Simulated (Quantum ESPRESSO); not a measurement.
# Simulated XPS, UPS and emission spectra of TiCo, part 9 of 15

Aim: the valence spectrum of TiCo from He I to hard X-rays, and which orbitals make each feature.

Quantum ESPRESSO 7.5; DFT, PBEsol, plane waves, ultrasoft GBRV pseudopotentials, scalar-relativistic (the session's first sound run).

So far. Step 6 (With LDA: self-consistent run): The run ends at a pressure of -15.46 GPa. Step 9 (With LDA: bands): Of the bands kept, 4 cross the Fermi level on this path, both spins counted.

### 10. Antiparallel moments: self-consistent run

This step: DFT, PBEsol, plane waves, ultrasoft GBRV pseudopotentials, scalar-relativistic (Quantum ESPRESSO 7.5).

The spectrum can hang on the magnetic order, so an antiparallel start is tried.

scf.in

```
&control
  calculation = 'scf'
  prefix = 'pes'
  outdir = './tmp'
  pseudo_dir = './pp'
  tprnfor = .true.
  tstress = .true.
/
&system
  ibrav = 0
  nat = 2
  ntyp = 2
  ecutwfc = 40.0
  ecutrho = 200.0
  occupations = 'smearing'
  nbnd = 24
  smearing = 'fd'
  degauss = 0.00367
  nspin = 2
  starting_magnetization(1) = 0.118
  starting_magnetization(2) = -0.083
/
&electrons
  conv_thr = 1.2e-08
  mixing_beta = 0.3
  electron_maxstep = 120
/
ATOMIC_SPECIES
Co 58.9332 co_pbesol_v1.2.uspp.F.UPF
Ti 47.8670 ti_pbesol_v1.4.uspp.F.UPF
CELL_PARAMETERS angstrom
 2.986110990 0.000000000 0.000000000
 0.000000000 2.986110990 0.000000000
 0.000000000 0.000000000 2.986110990
ATOMIC_POSITIONS crystal
Co 0.500000000 0.500000000 0.500000000
Ti 0.000000000 0.000000000 0.000000000
K_POINTS automatic
14 14 14 0 0 0
```

Run with:

```
$ OMP_NUM_THREADS=1 mpirun -n 4 pw.x -nk 4 -in scf.in > scf.out
```

Output:

```text
[banner, memory and clock lines left out]
Program PWSCF v.7.5 starts

          URL

     Message from routine setup:
     using ibrav=0 with symmetry is DISCOURAGED, use correct ibrav instead

     G-vector sticks info

     bravais-lattice index     =            0
     lattice parameter (alat)  =       5.6429  a.u.
     unit-cell volume          =     179.6861 (a.u.)^3
     number of atoms/cell      =            2
     number of atomic types    =            2
     number of electrons       =        29.00
     number of Kohn-Sham states=           24
     kinetic-energy cutoff     =      40.0000  Ry
     charge density cutoff     =     200.0000  Ry
     scf convergence threshold =      1.2E-08
     mixing beta               =       0.3000
     number of iterations used =            8  plain     mixing
     Exchange-correlation= SLA  PW   PSX  PSC
                           (   1   4  10   8   0   0   0)

     celldm(1)=   5.642932  celldm(2)=   0.000000  celldm(3)=   0.000000
     celldm(4)=   0.000000  celldm(5)=   0.000000  celldm(6)=   0.000000

     crystal axes: (cart. coord. in units of alat)
               a(1) = (   1.000000   0.000000   0.000000 )
               a(2) = (   0.000000   1.000000   0.000000 )
               a(3) = (   0.000000   0.000000   1.000000 )

     reciprocal axes: (cart. coord. in units 2 pi/alat)
               b(1) = (  1.000000  0.000000  0.000000 )
               b(2) = (  0.000000  1.000000  0.000000 )
               b(3) = (  0.000000  0.000000  1.000000 )

     PseudoPot. # 1 for Co read from file:
     ./pp/co_pbesol_v1.2.uspp.F.UPF
     Pseudo is Ultrasoft + core correction, Zval = 17.0
     Generated by new atomic code, or converted to UPF format
     Using radial grid of  863 points,  6 beta functions with:
                l(1) =   0
                l(2) =   0
                l(3) =   1
                l(4) =   1
                l(5) =   2
                l(6) =   2
     Q(r) pseudized with  8 coefficients,  rinner =    1.200   1.200   1.200
                                                       1.200   1.200

     PseudoPot. # 2 for Ti read from file:
     ./pp/ti_pbesol_v1.4.uspp.F.UPF
     Pseudo is Ultrasoft + core correction, Zval = 12.0
     Generated by new atomic code, or converted to UPF format
     Using radial grid of  851 points,  6 beta functions with:
                l(1) =   0
                l(2) =   0
                l(3) =   1
                l(4) =   1
                l(5) =   2
                l(6) =   2
     Q(r) pseudized with  6 coefficients,  rinner =    1.000   1.000   1.000
                                                       1.000   1.000

     atomic species   valence    mass     pseudopotential
     Co               17.00    58.93320     Co( 1.00)
     Ti               12.00    47.86700     Ti( 1.00)

     Starting magnetic structure
     atomic species   magnetization
     Co              0.118
     Ti             -0.083

     48 Sym. Ops., with inversion, found

   Cartesian axes

     site n.     atom                  positions (alat units)
         1        Co     tau(   1) = (   0.5000000   0.5000000   0.5000000  )
         2        Ti     tau(   2) = (   0.0000000   0.0000000   0.0000000  )

     number of k points=   120  Fermi-Dirac smearing, width (Ry)=  0.0037

     Number of k-points >= 100: set verbosity='high' to print them.

     Dense  grid:     8601 G-vectors     FFT dimensions: (  25,  25,  25)

     Smooth grid:     6187 G-vectors     FFT dimensions: (  24,  24,  24)

     Check: negative core charge=   -0.000039
     Generating pointlists ...
     new r_m :   0.3572 (alat units)  2.0159 (a.u.) for type    1
     new r_m :   0.3572 (alat units)  2.0159 (a.u.) for type    2

     Initial potential from superposition of free atoms

     starting charge      27.0000, renormalised to      29.0000

     negative rho (up, down):  1.133E-03 1.342E-03
     Starting wfcs are   23 randomized atomic wfcs +    1 random wfcs

     per-process dynamical memory:    32.0 Mb

     Self-consistent Calculation

     iteration #  1     ecut=    40.00 Ry     beta= 0.30
     Davidson diagonalization with overlap
     ethr =  1.00E-02,  avg # of iterations =  4.2

     negative rho (up, down):  5.151E-04 4.543E-04

     total energy              =    -402.70076796 Ry
     estimated scf accuracy    <      42.28575895 Ry

     total magnetization       =    -0.36 Bohr mag/cell
     absolute magnetization    =     0.70 Bohr mag/cell

     iteration #  2     ecut=    40.00 Ry     beta= 0.30
     Davidson diagonalization with overlap
     ethr =  1.00E-02,  avg # of iterations =  3.0

     negative rho (up, down):  6.995E-04 6.512E-04

     total energy              =    -418.22417672 Ry
     estimated scf accuracy    <      26.16170929 Ry

     total magnetization       =     0.10 Bohr mag/cell
     absolute magnetization    =     0.15 Bohr mag/cell

     iteration #  3     ecut=    40.00 Ry     beta= 0.30
     Davidson diagonalization with overlap
     ethr =  1.00E-02,  avg # of iterations =  2.0

     negative rho (up, down):  7.737E-04 7.289E-04

     total energy              =    -418.29146662 Ry
     estimated scf accuracy    <       8.28219635 Ry

     total magnetization       =     0.08 Bohr mag/cell
     absolute magnetization    =     0.15 Bohr mag/cell

     iteration #  4     ecut=    40.00 Ry     beta= 0.30
     Davidson diagonalization with overlap
     ethr =  1.00E-02,  avg # of iterations =  1.0

     negative rho (up, down):  7.790E-04 7.337E-04

     total energy              =    -418.36765191 Ry
     estimated scf accuracy    <       4.81783594 Ry

     total magnetization       =     0.10 Bohr mag/cell
     absolute magnetization    =     0.24 Bohr mag/cell

     iteration #  5     ecut=    40.00 Ry     beta= 0.30
     Davidson diagonalization with overlap
     ethr =  1.00E-02,  avg # of iterations =  1.0

     negative rho (up, down):  1.420E-03 1.384E-03

     total energy              =    -415.51832467 Ry
     estimated scf accuracy    <       4.86346850 Ry

     total magnetization       =     0.09 Bohr mag/cell
     absolute magnetization    =     0.24 Bohr mag/cell

     iteration #  6     ecut=    40.00 Ry     beta= 0.30
     Davidson diagonalization with overlap
     ethr =  1.00E-02,  avg # of iterations =  2.5

     negative rho (up, down):  1.182E-03 1.146E-03

     total energy              =    -418.37681673 Ry
     estimated scf accuracy    <      57.93048819 Ry

     total magnetization       =    -0.01 Bohr mag/cell
[...]
Davidson diagonalization with overlap
     ethr =  1.66E-03,  avg # of iterations =  1.0

     negative rho (up, down):  9.365E-04 8.766E-04

     total energy              =    -417.50137787 Ry
     estimated scf accuracy    <       0.08595672 Ry

     total magnetization       =     0.24 Bohr mag/cell
     absolute magnetization    =     0.41 Bohr mag/cell

     iteration # 11     ecut=    40.00 Ry     beta= 0.30
     Davidson diagonalization with overlap
     ethr =  2.96E-04,  avg # of iterations =  1.2

     negative rho (up, down):  9.335E-04 8.695E-04

     total energy              =    -417.64123573 Ry
     estimated scf accuracy    <       0.88458159 Ry

     total magnetization       =     0.09 Bohr mag/cell
     absolute magnetization    =     0.28 Bohr mag/cell

     iteration # 12     ecut=    40.00 Ry     beta= 0.30
     Davidson diagonalization with overlap
     ethr =  2.96E-04,  avg # of iterations =  1.3

     negative rho (up, down):  1.004E-03 9.401E-04

     total energy              =    -417.47790543 Ry
     estimated scf accuracy    <       2.25839702 Ry

     total magnetization       =     0.04 Bohr mag/cell
     absolute magnetization    =     0.18 Bohr mag/cell

     iteration # 13     ecut=    40.00 Ry     beta= 0.30
     Davidson diagonalization with overlap
     ethr =  2.96E-04,  avg # of iterations =  1.4

     negative rho (up, down):  9.849E-04 9.217E-04

     total energy              =    -417.54542837 Ry
     estimated scf accuracy    <       0.66835614 Ry

     total magnetization       =     0.13 Bohr mag/cell
     absolute magnetization    =     0.29 Bohr mag/cell

     iteration # 14     ecut=    40.00 Ry     beta= 0.30
     Davidson diagonalization with overlap
     ethr =  2.96E-04,  avg # of iterations =  1.0

     negative rho (up, down):  1.089E-03 1.024E-03

     total energy              =    -417.38834165 Ry
     estimated scf accuracy    <       1.14223762 Ry

     total magnetization       =     0.08 Bohr mag/cell
     absolute magnetization    =     0.24 Bohr mag/cell

     iteration # 15     ecut=    40.00 Ry     beta= 0.30
     Davidson diagonalization with overlap
     ethr =  2.96E-04,  avg # of iterations =  2.0

     negative rho (up, down):  1.170E-03 1.102E-03

     total energy              =    -417.51844122 Ry
     estimated scf accuracy    <       0.11211238 Ry

     total magnetization       =     0.44 Bohr mag/cell
     absolute magnetization    =     0.57 Bohr mag/cell

     iteration # 16     ecut=    40.00 Ry     beta= 0.30
     Davidson diagonalization with overlap
     ethr =  2.96E-04,  avg # of iterations =  1.3

[...]
total energy              =    -417.57940664 Ry
     estimated scf accuracy    <       2.56332153 Ry

     total magnetization       =     0.48 Bohr mag/cell
     absolute magnetization    =     0.67 Bohr mag/cell

[...]
total energy              =    -417.47321514 Ry
[...]
iteration # 27     ecut=    40.00 Ry     beta= 0.30
     Davidson diagonalization with overlap
     ethr =  4.82E-07,  avg # of iterations =  2.0

[...]
total energy              =    -417.47141637 Ry
     estimated scf accuracy    <       0.00820119 Ry

     total magnetization       =     0.46 Bohr mag/cell
     absolute magnetization    =     0.62 Bohr mag/cell

     iteration # 28     ecut=    40.00 Ry     beta= 0.30
     Davidson diagonalization with overlap
     ethr =  4.82E-07,  avg # of iterations =  2.3

[...]
total energy              =    -417.46981559 Ry
     estimated scf accuracy    <       0.00033354 Ry

     total magnetization       =     0.36 Bohr mag/cell
     absolute magnetization    =     0.46 Bohr mag/cell

     iteration # 29     ecut=    40.00 Ry     beta= 0.30
     Davidson diagonalization with overlap
     ethr =  4.82E-07,  avg # of iterations =  2.6

     negative rho (up, down):  9.577E-04 9.332E-04

     total energy              =    -417.47270209 Ry
     estimated scf accuracy    <       0.00004434 Ry

     total magnetization       =     0.66 Bohr mag/cell
     absolute magnetization    =     0.86 Bohr mag/cell

     iteration # 30     ecut=    40.00 Ry     beta= 0.30
     Davidson diagonalization with overlap
     ethr =  1.53E-07,  avg # of iterations =  2.5

     negative rho (up, down):  9.614E-04 9.362E-04

     total energy              =    -417.47318605 Ry
     estimated scf accuracy    <       0.00000484 Ry

     total magnetization       =     0.77 Bohr mag/cell
     absolute magnetization    =     1.01 Bohr mag/cell

     iteration # 31     ecut=    40.00 Ry     beta= 0.30
     Davidson diagonalization with overlap
     ethr =  1.67E-08,  avg # of iterations =  2.5

     negative rho (up, down):  9.601E-04 9.367E-04

     total energy              =    -417.47314042 Ry
     estimated scf accuracy    <       0.00001169 Ry

     total magnetization       =     0.73 Bohr mag/cell
     absolute magnetization    =     0.96 Bohr mag/cell

     iteration # 32     ecut=    40.00 Ry     beta= 0.30
     Davidson diagonalization with overlap
     ethr =  1.67E-08,  avg # of iterations =  2.8

     negative rho (up, down):  9.617E-04 9.388E-04

     total energy              =    -417.47325062 Ry
     estimated scf accuracy    <       0.00001050 Ry

     total magnetization       =     0.78 Bohr mag/cell
     absolute magnetization    =     1.03 Bohr mag/cell

     iteration # 33     ecut=    40.00 Ry     beta= 0.30
     Davidson diagonalization with overlap
     ethr =  1.67E-08,  avg # of iterations =  1.6

     negative rho (up, down):  9.621E-04 9.389E-04

     total energy              =    -417.47324561 Ry
     estimated scf accuracy    <       0.00000466 Ry

     total magnetization       =     0.77 Bohr mag/cell
     absolute magnetization    =     1.01 Bohr mag/cell

     iteration # 34     ecut=    40.00 Ry     beta= 0.30
     Davidson diagonalization with overlap
     ethr =  1.61E-08,  avg # of iterations =  2.0

     negative rho (up, down):  9.618E-04 9.389E-04

     Magnetic moment per site  (integrated on atomic sphere of radius R)
     atom   1 (R=0.357)  charge= 15.8588  magn=  0.8708
     atom   2 (R=0.357)  charge= 10.0025  magn= -0.0505

     End of self-consistent calculation

     Number of k-points >= 100: set verbosity='high' to print the bands.

     the Fermi energy is    16.4241 ev

!    total energy              =    -417.47325754 Ry
     estimated scf accuracy    <          3.7E-09 Ry
     smearing contrib. (-TS)   =      -0.00142323 Ry
     internal energy E=F+TS    =    -417.47183432 Ry

     The total energy is F=E-TS. E is the sum of the following terms:
     one-electron contribution =    -212.56407923 Ry
     hartree contribution      =     120.97924399 Ry
     xc contribution           =     -50.18995032 Ry
     ewald contribution        =    -275.69704875 Ry

     total magnetization       =     0.76 Bohr mag/cell
     absolute magnetization    =     0.99 Bohr mag/cell

     convergence has been achieved in  34 iterations

     negative rho (up, down):  9.618E-04 9.389E-04

     Forces acting on atoms (cartesian axes, Ry/au):

     atom    1 type  1   force =     0.00000000    0.00000000    0.00000000
     atom    2 type  2   force =     0.00000000    0.00000000    0.00000000

     Total force =     0.000000     Total SCF correction =     0.000000

     Computing stress (Cartesian axis) and pressure

     negative rho (up, down):  9.618E-04 9.389E-04
          total   stress  (Ry/bohr**3)                   (kbar)     P=      -79.63
  -0.00054134   0.00000000   0.00000000          -79.63        0.00        0.00
   0.00000000  -0.00054134   0.00000000            0.00      -79.63        0.00
   0.00000000   0.00000000  -0.00054134            0.00        0.00      -79.63

     XML data file, charge density, pseudopotentials, collected wavefunctions

                                        0.00s GPU  (    5589 calls)
```

Wall time 48 s (4 MPI ranks of Arm Neoverse V1, shared host); 3.2 min of CPU time.

Numbers from this step:

| Property | Result |
| --- | --- |
| free energy | -5680.0130 eV |
| Fermi energy | 16.42 eV |
| pressure | -7.963 GPa |
| site moments | 0.8708, -0.0505 μB |

The cell carries a net spin moment of 0.76 μB and an absolute one of 0.99 μB.

(Continued in part 10 of 15.)

[Logs are printed without paths, hosts, clocks, repeated set-up lines and the standing remarks that a program may print on its own settings, such as how far it seeks lower states.]

[Hosts, paths, dates, database ids (printed as entryN), source tags and the programs' standing remarks are cut or masked in the printed files.]

[Maps of the electrostatic potential energy from the unnamed code leave out the sawtooth potential of an applied field or a dipole correction, so their vacuum need not be flat; work functions include it.]

[Peak lists hold at most the 14 tallest peaks of each spectrum; further lines can be left out.]
